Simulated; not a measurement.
# Ga2Se3 (Cc): a band-gap study from LDA to G0W0 at the band limit

Wanted: the gap of Ga2Se3 (Cc) by functionals, hybrids and G0W0, carried to the basis limit, with what remains uncertain.

Method: density functionals, hybrids, G0W0, plane waves, PAW.

### 1. The structure

It takes space group Cc (No. 9, monoclinic). The conventional cell has a = 6.660 Å, b = 11.650 Å, c = 6.660 Å, α = 90.00°, β = 108.12°, γ = 90.00°. Ga has 4 Se at 2.32 to 2.47 Å nearest. Ga has 4 Se at 2.34 to 2.48 Å nearest. Se has 3 Ga at 2.47 Å nearest. Se has 3 Ga at 2.42 to 2.48 Å nearest. Nearest to Se lie 2 Ga at 2.32 to 2.34 Å. Farther neighbours and most contacts between anions are not listed.

The cell and positions come from the Crystallography Open Database and are kept as given unless a step says otherwise.

### 2. LDA bands

The cheap functional maps the bands first; the places of the edges decide which points the dearer methods must see.

This step: DFT, LDA, plane waves, PAW; PAW set soft_1.

Contents of input.yaml:

```yaml
crystal:
  lattice:
    - [3.33, -5.825, 0.0]
    - [3.33, 5.825, 0.0]
    - [-2.0713146338, 0.0, 6.3297121331]
  atoms:
    - { symbol: Ga, position: [0.2131, 0.7267, 0.9967] }
    - { symbol: Ga, position: [0.7267, 0.2131, 0.4967] }
    - { symbol: Ga, position: [0.5798, 0.4202, 0.0] }
    - { symbol: Ga, position: [0.4202, 0.5798, 0.5] }
    - { symbol: Se, position: [0.6161, 0.1017, 0.1073] }
    - { symbol: Se, position: [0.1017, 0.6161, 0.6073] }
    - { symbol: Se, position: [0.2504, 0.414, 0.1116] }
    - { symbol: Se, position: [0.414, 0.2504, 0.6116] }
    - { symbol: Se, position: [0.9481, 0.7895, 0.1368] }
    - { symbol: Se, position: [0.7895, 0.9481, 0.6368] }
kpoints:
  mp_grid: { grid: [4, 4, 4] }
  band_path:
    path:
      - [[0.0, 0.0, 0.0], [-0.5, 0.5, 0.0], [-0.5, 0.5, 0.5], [0.0, 0.0, 0.5], [0.0, 0.0, 0.0]]
      - [[-0.5, 0.0, 0.5], [0.0, 0.0, 0.0], [-0.5, 0.0, 0.0]]
    npoints: 10
hamiltonian:
  xc: lda
  pseudopotentials: { kind: paw, paw: { folder: soft_1 }, xc_functional: pbe }
scf:
  occupations: { method: fermi_dirac, width: 0.02 }
  n_extra_bands: 7
output:
  eigenvalues: true
  write_density: true
  write_potential: true
  elf: true
  volumetric_format: npy
```

Run with:

```
dft run input.yaml --threads 3 --pin off --max-ram 92160MiB --backend cuda --events-out ev --progress --plain --runs-dir out --devices 1 --max-vram 13GiB
```

Numbers of over 12 decimals in the logs are rounded to 6 here.

What it wrote:

```text
scf.n_extra_bands = 7 over 74 filled bands (N_el = 148.0): the run solves 81 bands
GPUs: using 1 of 1 available (devices: 1).
Engine: dft, x86_64-unknown-linux-gnu
Pseudopotentials: kind: paw
Pseudopotential: Ga, paw, valence charge 13, recommended cutoff 420 eV (normal), soft_1/Ga.paw
Pseudopotential: Se, paw, valence charge 16, recommended cutoff 420 eV (normal), soft_1/Se.paw
Functional definition: SPW92
  exchange = slater_x
  correlation = pw_c
device memory: the entry about to start is reckoned to put 6.0 GiB on a device that reports 29.5 GiB free (of which the cap on the GPU budget leaves the run 13.0 GiB)
GPU FFT provider: cuFFT
GPU libraries: cuBLAS 13.8.2, cuFFT 12.4.0, cuSOLVER 12.3.4
Crystal: 10 atoms, lattice volume = 245.558 Å³
Basis set: ecut = 420 eV, 4803 PW (Γ)
Bands: 81, of which v1, the nominal top of the filled ones, is band 74 counted from 1 (73 counted from 0)
Symmetry: 2 space group operations
Space group: Cc (ITA 9), of the structure as read, at distance tolerance 6.3e-5 Å
k-points: 24 of 64 (time reversal used)
Non-local potential: Ga, projectors of the file, l = 0: 2, l = 1: 2, l = 2: 3, l = 3: 1
Non-local potential: Se, projectors of the file, l = 0: 2, l = 1: 2, l = 2: 3, l = 3: 1
PAW form: soft (Blöchl's): semilocal exchange-correlation on the pseudo side does not see the compensation charge
PAW frozen core: Ga, regenerated for the run's functional, and the local potential with it (the file was generated under x = pbe(κ = 0.804, μ = 0.219515), c = pbe(β = 0.066725))
PAW frozen core: Se, regenerated for the run's functional, and the local potential with it (the file was generated under x = pbe(κ = 0.804, μ = 0.219515), c = pbe(β = 0.066725))
PAW one-centre angular grid: Ga, 590 points (default); XC on 64 Gauss nodes
PAW one-centre angular grid: Se, 590 points (default); XC on 64 Gauss nodes
Initial density: superposition of atomic densities (chi_scale 0.1, normalization cell, long waves kept (reshape's long-wave potential 0.06 eV rms))
Initial wavefunctions: pseudopotential atomic-orbital guess
GPU buffer pool allocated for 91125 grid points (all kernels)
GPU transforms: local potential and band sums: pruned to the plane-wave sphere, on 45×45×45
Functional: x = slater, c = lda
SCF iter   1: F=—  HF=-47135.290542 eV  |F-HF|=—  |Δ(HF+E_count)|=         —  Δρ=5.36e-2  dr2=6.35e0  ethr=3.10e-3  ⟨swp⟩=6.0  Hψ=7257  notcnv=0
preconditioner: auto → Resta (q_TF=auto, 2.508 Å⁻¹)  ε∞=3.6  [insulator: Δε(μ)=0.953 eV  Ē_g=13.818 eV  σ=0.020 eV  W_gap=1.00  n_scr=64 (ndim 8)  ℏωp=22.2 eV  f_vac=0.016  D(μ)=0.00/eV (n_scr^D=0)  ε∞_Penn≈3.6]
SCF iter   2: F=—  HF=-47133.496405 eV  |F-HF|=—  |Δ(HF+E_count)|=    1.79e0  Δρ=2.25e-2  dr2=9.84e-1  ethr=3.10e-3  ⟨swp⟩=2.7  Hψ=3582  notcnv=0  defer=54
SCF iter   3: F=—  HF=-47133.023174 eV  |F-HF|=—  |Δ(HF+E_count)|=   4.73e-1  Δρ=9.65e-3  dr2=1.87e-1  ethr=6.65e-4  ⟨swp⟩=2.2  Hψ=3066  notcnv=0  defer=54
SCF iter   4: F=—  HF=-47132.925729 eV  |F-HF|=—  |Δ(HF+E_count)|=   9.74e-2  Δρ=2.19e-3  dr2=1.40e-2  ethr=1.27e-4  ⟨swp⟩=3.0  Hψ=3164  notcnv=0  defer=54
SCF iter   5: F=—  HF=-47132.929866 eV  |F-HF|=—  |Δ(HF+E_count)|=   4.14e-3  Δρ=5.95e-4  dr2=1.36e-3  ethr=9.45e-6  ⟨swp⟩=2.0  Hψ=3060  notcnv=0  defer=54
SCF iter   6: F=—  HF=-47132.929129 eV  |F-HF|=—  |Δ(HF+E_count)|=   7.37e-4  Δρ=1.65e-4  dr2=9.92e-5  ethr=9.20e-7  ⟨swp⟩=2.0  Hψ=3666  notcnv=0  defer=54
SCF iter   7: F=—  HF=-47132.929482 eV  |F-HF|=—  |Δ(HF+E_count)|=   3.52e-4  Δρ=7.75e-5  dr2=1.31e-5  ethr=6.70e-8  ⟨swp⟩=2.0  Hψ=3720  notcnv=0  defer=54
SCF iter   8: F=—  HF=-47132.929498 eV  |F-HF|=—  |Δ(HF+E_count)|=   1.59e-5  Δρ=2.18e-5  dr2=1.76e-6  ethr=8.86e-9  ⟨swp⟩=2.0  Hψ=3666  notcnv=0  defer=54
SCF iter   9: F=—  HF=-47132.929497 eV  |F-HF|=—  |Δ(HF+E_count)|=   3.68e-7  Δρ=8.81e-6  dr2=1.78e-7  ethr=1.19e-9  ⟨swp⟩=2.0  Hψ=3186  notcnv=0  defer=54
SCF iter  10: F=-47132.929497 eV  HF=-47132.929497 eV  |F-HF|=1.38e-9  |Δ(HF+E_count)|=   7.21e-8  Δρ=3.07e-6  dr2=2.28e-8  ethr=6.76e-11  ⟨swp⟩=9.0  Hψ=7694  notcnv=0
SCF 1 converged in 10 iterations: F = -47132.929497 eV  dr2 = 2.28e-8
[...]
device memory: the entry about to start is reckoned to put 4.5 GiB on a device that reports 33.3 GiB free (of which the cap on the GPU budget leaves the run 13.0 GiB)
NSCF: frozen V_eff on 62 k-points
SCF converged after 10 iterations
Free energy (F): -47132.929497 eV
Harris-Foulkes:  -47132.929497 eV  (|F-HF|=1.38e-9)
Internal energy: -47132.929497 eV  (E = F + TS)
E sigma→0 (E₀):  -47132.929497 eV
Fermi energy:    7.001751 eV
--- Per-component energies (eV) ---
  E_band       = -2749.661617
  E_kinetic    = 1113.720256
  E_local      = -23001.659804  (includes V_loc(G=0)·N_el)
  E_nonlocal   = -2465.457899
  E_hartree    = 12591.250381
  E_xc         = -758.739600
  E_vxc        = -766.409327  (∫ρ·V_xc dr)
  E_paw        = -19940.422722  (= ΣΔE_a)
  E_vpaw       = -2812.357775  (= ΣTr[D̂ρ^β])
  E_aug_tail   = -0.003135  (compensation charges beyond the density's cutoff)
  E_ewald      = -14691.835058
  E_core_change = 20.218085  (= ΣΔE_core)
  E_smearing   = -0.000000  (= −TS)
  E_closure    = -0.000000  (closes the sum)
  Σ components = -47132.929497   (vs F -47132.929497, Δ=0.00e0)
--- Band table (eV; the first three rows and the last of 24) ---
  k-point 0: bands = [... 70 lower, 5.5220, 5.9975, 6.3192, 6.5066, 7.4963, 8.1118, 8.9079, 9.3701, ... 3 higher]
  k-point 1: bands = [... 70 lower, 5.4900, 5.6575, 6.0953, 6.2434, 8.2809, 8.3312, 9.0861, 9.3820, ... 3 higher]
  k-point 2: bands = [... 70 lower, 5.5654, 5.5654, 6.0936, 6.0936, 8.5299, 8.5299, 9.1756, 9.1756, ... 3 higher]
  k-point 23: bands = [... 70 lower, 4.7538, 4.7538, 5.6496, 5.6496, 9.0527, 9.0527, 9.2351, 9.2351, ... 3 higher]
```

The job ended after 8.1 s (1 × NVIDIA H100 80GB HBM3 (shared by 6 runs) with 3 threads of AMD EPYC 7R13 (Zen 3), shared host; peak memory 1.1 GiB).

In the SCF lines HF is the Harris–Foulkes energy and dr2 the Hartree energy of the density residual, in eV; the loop may stop once dr2 is under the threshold and the program's other checks hold. Hψ counts applications of the Hamiltonian.

This step gave:

- filled bands: 74
- gap: 0.9896 eV
- valence top at: Γ
- conduction bottom at: Γ
- least direct gap: 0.9896 eV

The gap is direct, at Γ.

The electronic bands at the labelled points (eV, zero at the top of the highest nominally filled band):

```tsv
point	band 71	band 72	band 73	band 74	band 75	band 76	band 77	band 78
Γ	-0.98	-0.51	-0.19	0.00	0.99	1.61	2.40	2.86
halfway	-1.49	-0.79	-0.69	-0.14	1.72	2.11	2.38	2.74
Y	-1.21	-1.18	-0.67	-0.17	1.55	1.82	2.14	2.53
halfway	-1.55	-1.49	-0.82	-0.55	2.17	2.19	2.54	2.86
M	-1.75	-1.75	-0.86	-0.86	2.55	2.55	2.73	2.73
halfway	-1.37	-1.37	-0.66	-0.66	2.50	2.50	2.83	2.83
A	-0.94	-0.94	-0.41	-0.41	2.02	2.02	2.67	2.67
halfway	-1.02	-0.85	-0.41	-0.26	1.77	1.82	2.58	2.88
Γ	-0.98	-0.51	-0.19	0.00	0.99	1.61	2.40	2.86
jump to L2	-1.50	-1.22	-0.81	-0.51	1.45	1.84	2.14	2.56
halfway	-1.22	-1.12	-0.64	-0.36	1.96	2.23	2.32	2.47
Γ	-0.98	-0.51	-0.19	0.00	0.99	1.61	2.40	2.86
halfway	-1.55	-1.23	-0.56	-0.10	1.98	2.50	2.91	3.07
V2	-1.66	-1.46	-0.93	-0.19	2.33	2.49	2.59	3.14
```

Electrostatic potential energy in the ac plane of the conventional cell at fractional y = 0.243, with atoms of Ga and Se within 0.2 Å of it. With pseudopotentials it is smooth inside the atoms' cores, unlike the true potential.

Ten even steps from '_' (-12 eV) to '@' (29 eV), each cell a mean:
```
++++++++++==::**@@@@++::==--::....--==
++++++++++==::--++==::--==========++++
++++++++++==--::::::--==++++++++++++++
++++++++++====----====++++++++++++++++
++++++++====::....--==++++++++++++++++
==========..______..==++++++++++++++==
::::--==::__==**..__--++++++++++==--::
++::::--__..####....==++++++++==--::==
@@++::--____::..__--==++++++++==::**@@
@@==::--::______--==++++++++==----@@@@
**::--====----====++++++++++==::::%%@@
::--==++++++++++++++++++++++==--::::::
--==++++++++++++++++++++++++====--::::
====++++++++++++++++++++++++====--::--
--==++++++++++++++======++====..______
::==++++++++++====----======..__----__
::==++++++++==--::::::::--::__==@@**__
--++++++++==--::++%%**::--::__==##::__
==++++++++==::==@@@@%%::--::________::
```
Columns run along a (6.7 Å; values clipped at the 3rd and 97th percentile), rows up along c (6.7 Å), edges of the conventional cell, whose origin can differ from the input's. Atoms in or near the plane, at fractional coordinates: Ga at (0.47, 0.00), Ga at (0.97, 0.50), Se at (0.86, 0.11), Se at (0.36, 0.61).

ELF in the ac plane of the conventional cell at fractional y = 0.243, with atoms of Ga and Se within 0.2 Å of it. It is the smooth field of the valence electrons, not physical close to the nuclei.

Values, 10 rows by 16 columns, each cell a mean:
```
0.18 0.04 0.02 0.07 0.20 0.24 0.14 0.08 0.15 0.24 0.39 0.57 0.65 0.67 0.62 0.45
0.03 0.02 0.03 0.10 0.29 0.40 0.44 0.43 0.37 0.22 0.10 0.11 0.15 0.14 0.09 0.05
0.14 0.13 0.18 0.39 0.63 0.73 0.75 0.74 0.62 0.32 0.06 0.02 0.03 0.06 0.11 0.14
0.23 0.25 0.45 0.72 0.67 0.36 0.33 0.66 0.69 0.37 0.06 0.04 0.09 0.19 0.25 0.24
0.06 0.21 0.50 0.77 0.68 0.50 0.63 0.76 0.58 0.20 0.04 0.06 0.18 0.25 0.17 0.07
0.14 0.24 0.39 0.56 0.63 0.65 0.60 0.43 0.17 0.04 0.03 0.08 0.21 0.25 0.13 0.08
0.37 0.22 0.10 0.11 0.14 0.13 0.08 0.05 0.03 0.02 0.03 0.10 0.28 0.40 0.43 0.43
0.64 0.35 0.07 0.02 0.03 0.05 0.08 0.12 0.13 0.12 0.18 0.38 0.62 0.72 0.75 0.75
0.72 0.41 0.06 0.03 0.08 0.17 0.23 0.24 0.23 0.24 0.45 0.71 0.66 0.32 0.31 0.67
0.61 0.21 0.03 0.06 0.17 0.24 0.18 0.08 0.07 0.22 0.51 0.78 0.67 0.49 0.63 0.78
```
Columns run along a (6.7 Å), rows up along c (6.7 Å), edges of the conventional cell, whose origin can differ from the input's. Atoms in or near the plane, at fractional coordinates: Ga at (0.47, 0.00), Ga at (0.97, 0.50), Se at (0.86, 0.11), Se at (0.36, 0.61).

### 3. LDA+SOC

The many-body steps leave out spin-orbit coupling, so its effect is taken from a two-component run, with twice the bands.

This step: DFT, LDA with spin-orbit coupling, plane waves, PAW; PAW set soft_1.

Changes to input.yaml since step 2:

```diff
@@ -20,16 +20,19 @@
     path:
-      - [[0.0, 0.0, 0.0], [-0.5, 0.5, 0.0], [-0.5, 0.5, 0.5], [0.0, 0.0, 0.5], [0.0, 0.0, 0.0]]
-      - [[-0.5, 0.0, 0.5], [0.0, 0.0, 0.0], [-0.5, 0.0, 0.0]]
-    npoints: 10
+      - [0.0, 0.0, 0.0]
+      - [-0.5, 0.5, 0.0]
+      - [-0.5, 0.5, 0.5]
+      - [0.0, 0.0, 0.5]
+      - [-0.5, 0.0, 0.5]
+      - [-0.5, 0.0, 0.0]
+    npoints: 1
 hamiltonian:
   xc: lda
-  pseudopotentials: { kind: paw, paw: { folder: soft_1 }, xc_functional: pbe }
+  pseudopotentials: { kind: paw_fr, paw: { folder: soft_1 }, xc_functional: pbe }
 scf:
   occupations: { method: fermi_dirac, width: 0.02 }
-  n_extra_bands: 7
+  n_extra_bands: 14
+magnetization:
+  noncollinear: true
+  spin_orbit: true
 output:
   eigenvalues: true
-  write_density: true
-  write_potential: true
-  elf: true
-  volumetric_format: npy
```

What it wrote:

```text
[...]
GPUs: using 1 of 1 available (devices: 1).
[...]
non-collinear run that drives no moment, with spin-orbit: no starting moment large enough to seed its density (crystal.atoms[].spin), no starting occupations that ask for one, no magnetisation constraint and no magnetic field, so the semilocal B_xc is pinned to zero
[...]
GPU FFT provider: cuFFT
[...]
k-point 0: bands = [... 144 lower, 6.3448, 6.3448, 6.5621, 6.5621, 7.4956, 7.4956, 8.1122, 8.1122, ... 10 higher]
  k-point 1: bands = [... 144 lower, 6.0658, 6.1046, 6.2796, 6.2881, 8.2698, 8.2835, 8.3317, 8.3410, ... 10 higher]
  k-point 2: bands = [... 144 lower, 6.1044, 6.1044, 6.1211, 6.1211, 8.5236, 8.5236, 8.5319, 8.5319, ... 10 higher]
  k-point 23: bands = [... 144 lower, 5.6351, 5.6351, 5.6664, 5.6664, 9.0154, 9.0154, 9.0682, 9.0682, ... 10 higher]
[key lines of the parts left out:]
SCF converged after 10 iterations
Magnetization: |M| = 0.0000 μB,  M = (+0.0000, +0.0000, +0.0000) μB
Free energy (F): -47134.140872 eV
Fermi energy:    7.028947 eV
```

The job ended after 12 s (1 × NVIDIA H100 80GB HBM3 (shared by 6 runs) with 3 threads; peak memory 1.2 GiB; 23 s of CPU time).

This step gave:

- gap: 0.9335 eV
- valence top at: Γ
- conduction bottom at: Γ
- least direct gap: 0.9335 eV

The gap stands −0.06 eV against LDA.

### 4. HSE06

The screened hybrid is the usual rung above semilocal functionals: a quarter of exact exchange, cut off beyond a few ångström.

This step: DFT, HSE06, plane waves, PAW; PAW set soft_1.

Changes to input.yaml since step 3:

```diff
@@ -17,3 +17,3 @@
 kpoints:
-  mp_grid: { grid: [4, 4, 4] }
+  mp_grid: { grid: [4, 4, 2] }
   band_path:
@@ -28,10 +28,7 @@
 hamiltonian:
-  xc: lda
-  pseudopotentials: { kind: paw_fr, paw: { folder: soft_1 }, xc_functional: pbe }
+  xc: hse06
+  pseudopotentials: { kind: paw, paw: { folder: soft_1 } }
 scf:
-  occupations: { method: fermi_dirac, width: 0.02 }
-  n_extra_bands: 14
-magnetization:
-  noncollinear: true
-  spin_orbit: true
+  occupations: { method: fixed }
+  n_extra_bands: 7
 output:
```

What it wrote:

```text
[...]
GPUs: using 1 of 1 available (devices: 1).
[...]
davidson cushion auto → on  (no smearing: the cushion is to keep the highest requested band from converging to the state above it; pin scf.eigensolver.cushion to override)
[...]
GPU FFT provider: cuFFT
GPU libraries: cuBLAS 13.8.2, cuFFT 12.4.0, cuSOLVER 12.3.4
Crystal: 10 atoms, lattice volume = 245.558 Å³
Basis set: ecut = 420 eV, 4803 PW (Γ)
[...]
Fermi energy:    6.233012 eV
[...]
--- Band table (eV; the first three rows and the last of 14) ---
  k-point 0: bands = [... 70 lower, 5.1924, 5.7346, 6.0482, 6.2330, 8.3665, 8.9378, 9.6754, 10.1891, ... 3 higher]
  k-point 1: bands = [... 70 lower, 5.2585, 5.2585, 5.7993, 5.7993, 9.3980, 9.3980, 9.9517, 9.9517, ... 3 higher]
  k-point 2: bands = [... 70 lower, 4.6594, 4.9374, 5.6730, 6.1310, 9.3092, 9.8390, 10.2631, 10.4147, ... 3 higher]
  k-point 13: bands = [... 70 lower, 4.3896, 4.3896, 5.3279, 5.3279, 9.8633, 9.8633, 10.0419, 10.0419, ... 3 higher]
[key lines of the parts left out:]
Free energy (F): -47963.736254 eV
```

Run time: 50 s. Hardware: 1 × NVIDIA H100 80GB HBM3 (shared by 6 runs) with 3 threads; peak memory 1.8 GiB.

Numbers from this step:

```
gap                  : 2.133 eV
valence top at       : Γ
conduction bottom at : Γ
least direct gap     : 2.133 eV
```

The gap stands +1.14 eV against LDA.

### 5. PBE0

PBE0 keeps its quarter of exact exchange at all distances, which suits crystals with ε∞ near 4 best.

This step: DFT, PBE0, plane waves, PAW; PAW set soft_1.

Changes to input.yaml since step 4:

```diff
@@ -28,3 +28,3 @@
 hamiltonian:
-  xc: hse06
+  xc: pbe0
   pseudopotentials: { kind: paw, paw: { folder: soft_1 } }
@@ -35 +35,5 @@
   eigenvalues: true
+  write_density: true
+  write_potential: true
+  elf: true
+  volumetric_format: npy
```

What it wrote:

```text
[...]
GPUs: using 1 of 1 available (devices: 1).
[...]
GPU FFT provider: cuFFT
GPU libraries: cuBLAS 13.8.2, cuFFT 12.4.0, cuSOLVER 12.3.4
Crystal: 10 atoms, lattice volume = 245.558 Å³
Basis set: ecut = 420 eV, 4803 PW (Γ)
Bands: 81, of which v1, the nominal top of the filled ones, is band 74 counted from 1 (73 counted from 0)
Symmetry: 2 space group operations
[...]
k-points: 14 of 32 (time reversal used)
[...]
Fermi energy:    5.872568 eV
[...]
--- Band table (eV; the first three rows and the last of 14) ---
  k-point 0: bands = [... 70 lower, 4.8298, 5.3900, 5.7016, 5.8726, 8.6581, 9.2548, 10.0120, 10.5327, ... 3 higher]
  k-point 1: bands = [... 70 lower, 4.9011, 4.9011, 5.4383, 5.4383, 9.7196, 9.7196, 10.2961, 10.2961, ... 3 higher]
  k-point 2: bands = [... 70 lower, 4.2840, 4.5692, 5.3138, 5.7678, 9.6315, 10.1793, 10.6149, 10.7680, ... 3 higher]
  k-point 13: bands = [... 70 lower, 4.0096, 4.0096, 4.9481, 4.9481, 10.2027, 10.2027, 10.3901, 10.3901, ... 3 higher]
[key lines of the parts left out:]
Free energy (F): -47963.500003 eV
```

It took 41 s on 1 × NVIDIA H100 80GB HBM3 (shared by 6 runs) with 3 threads; peak memory 1.8 GiB; 82 s of CPU time.

Numbers from this step:

```yaml
gap: 2.786 eV
valence_top_at: Γ
conduction_bottom_at: Γ
least_direct_gap: 2.786 eV
```

The gap stands +1.80 eV against LDA.

(Continued in part 2 of 3.)

[Paths, hosts, dates, memory and timing lines, banners, echoed tables and standing remarks are left out of the program output.]

[Logs are printed without paths, hosts, clocks, repeated set-up lines and the standing remarks that a program may print on its own settings, such as how far it seeks lower states.]

[Runs of the session that timed out or met a known fault of the program may be left out.]

[Cells called generated may have been cut or substituted from an entry of the Crystallography Open Database or the Materials Project.]

[Hosts, paths, dates, database ids (printed as entryN), source tags and the programs' standing remarks are cut or masked in the printed files.]
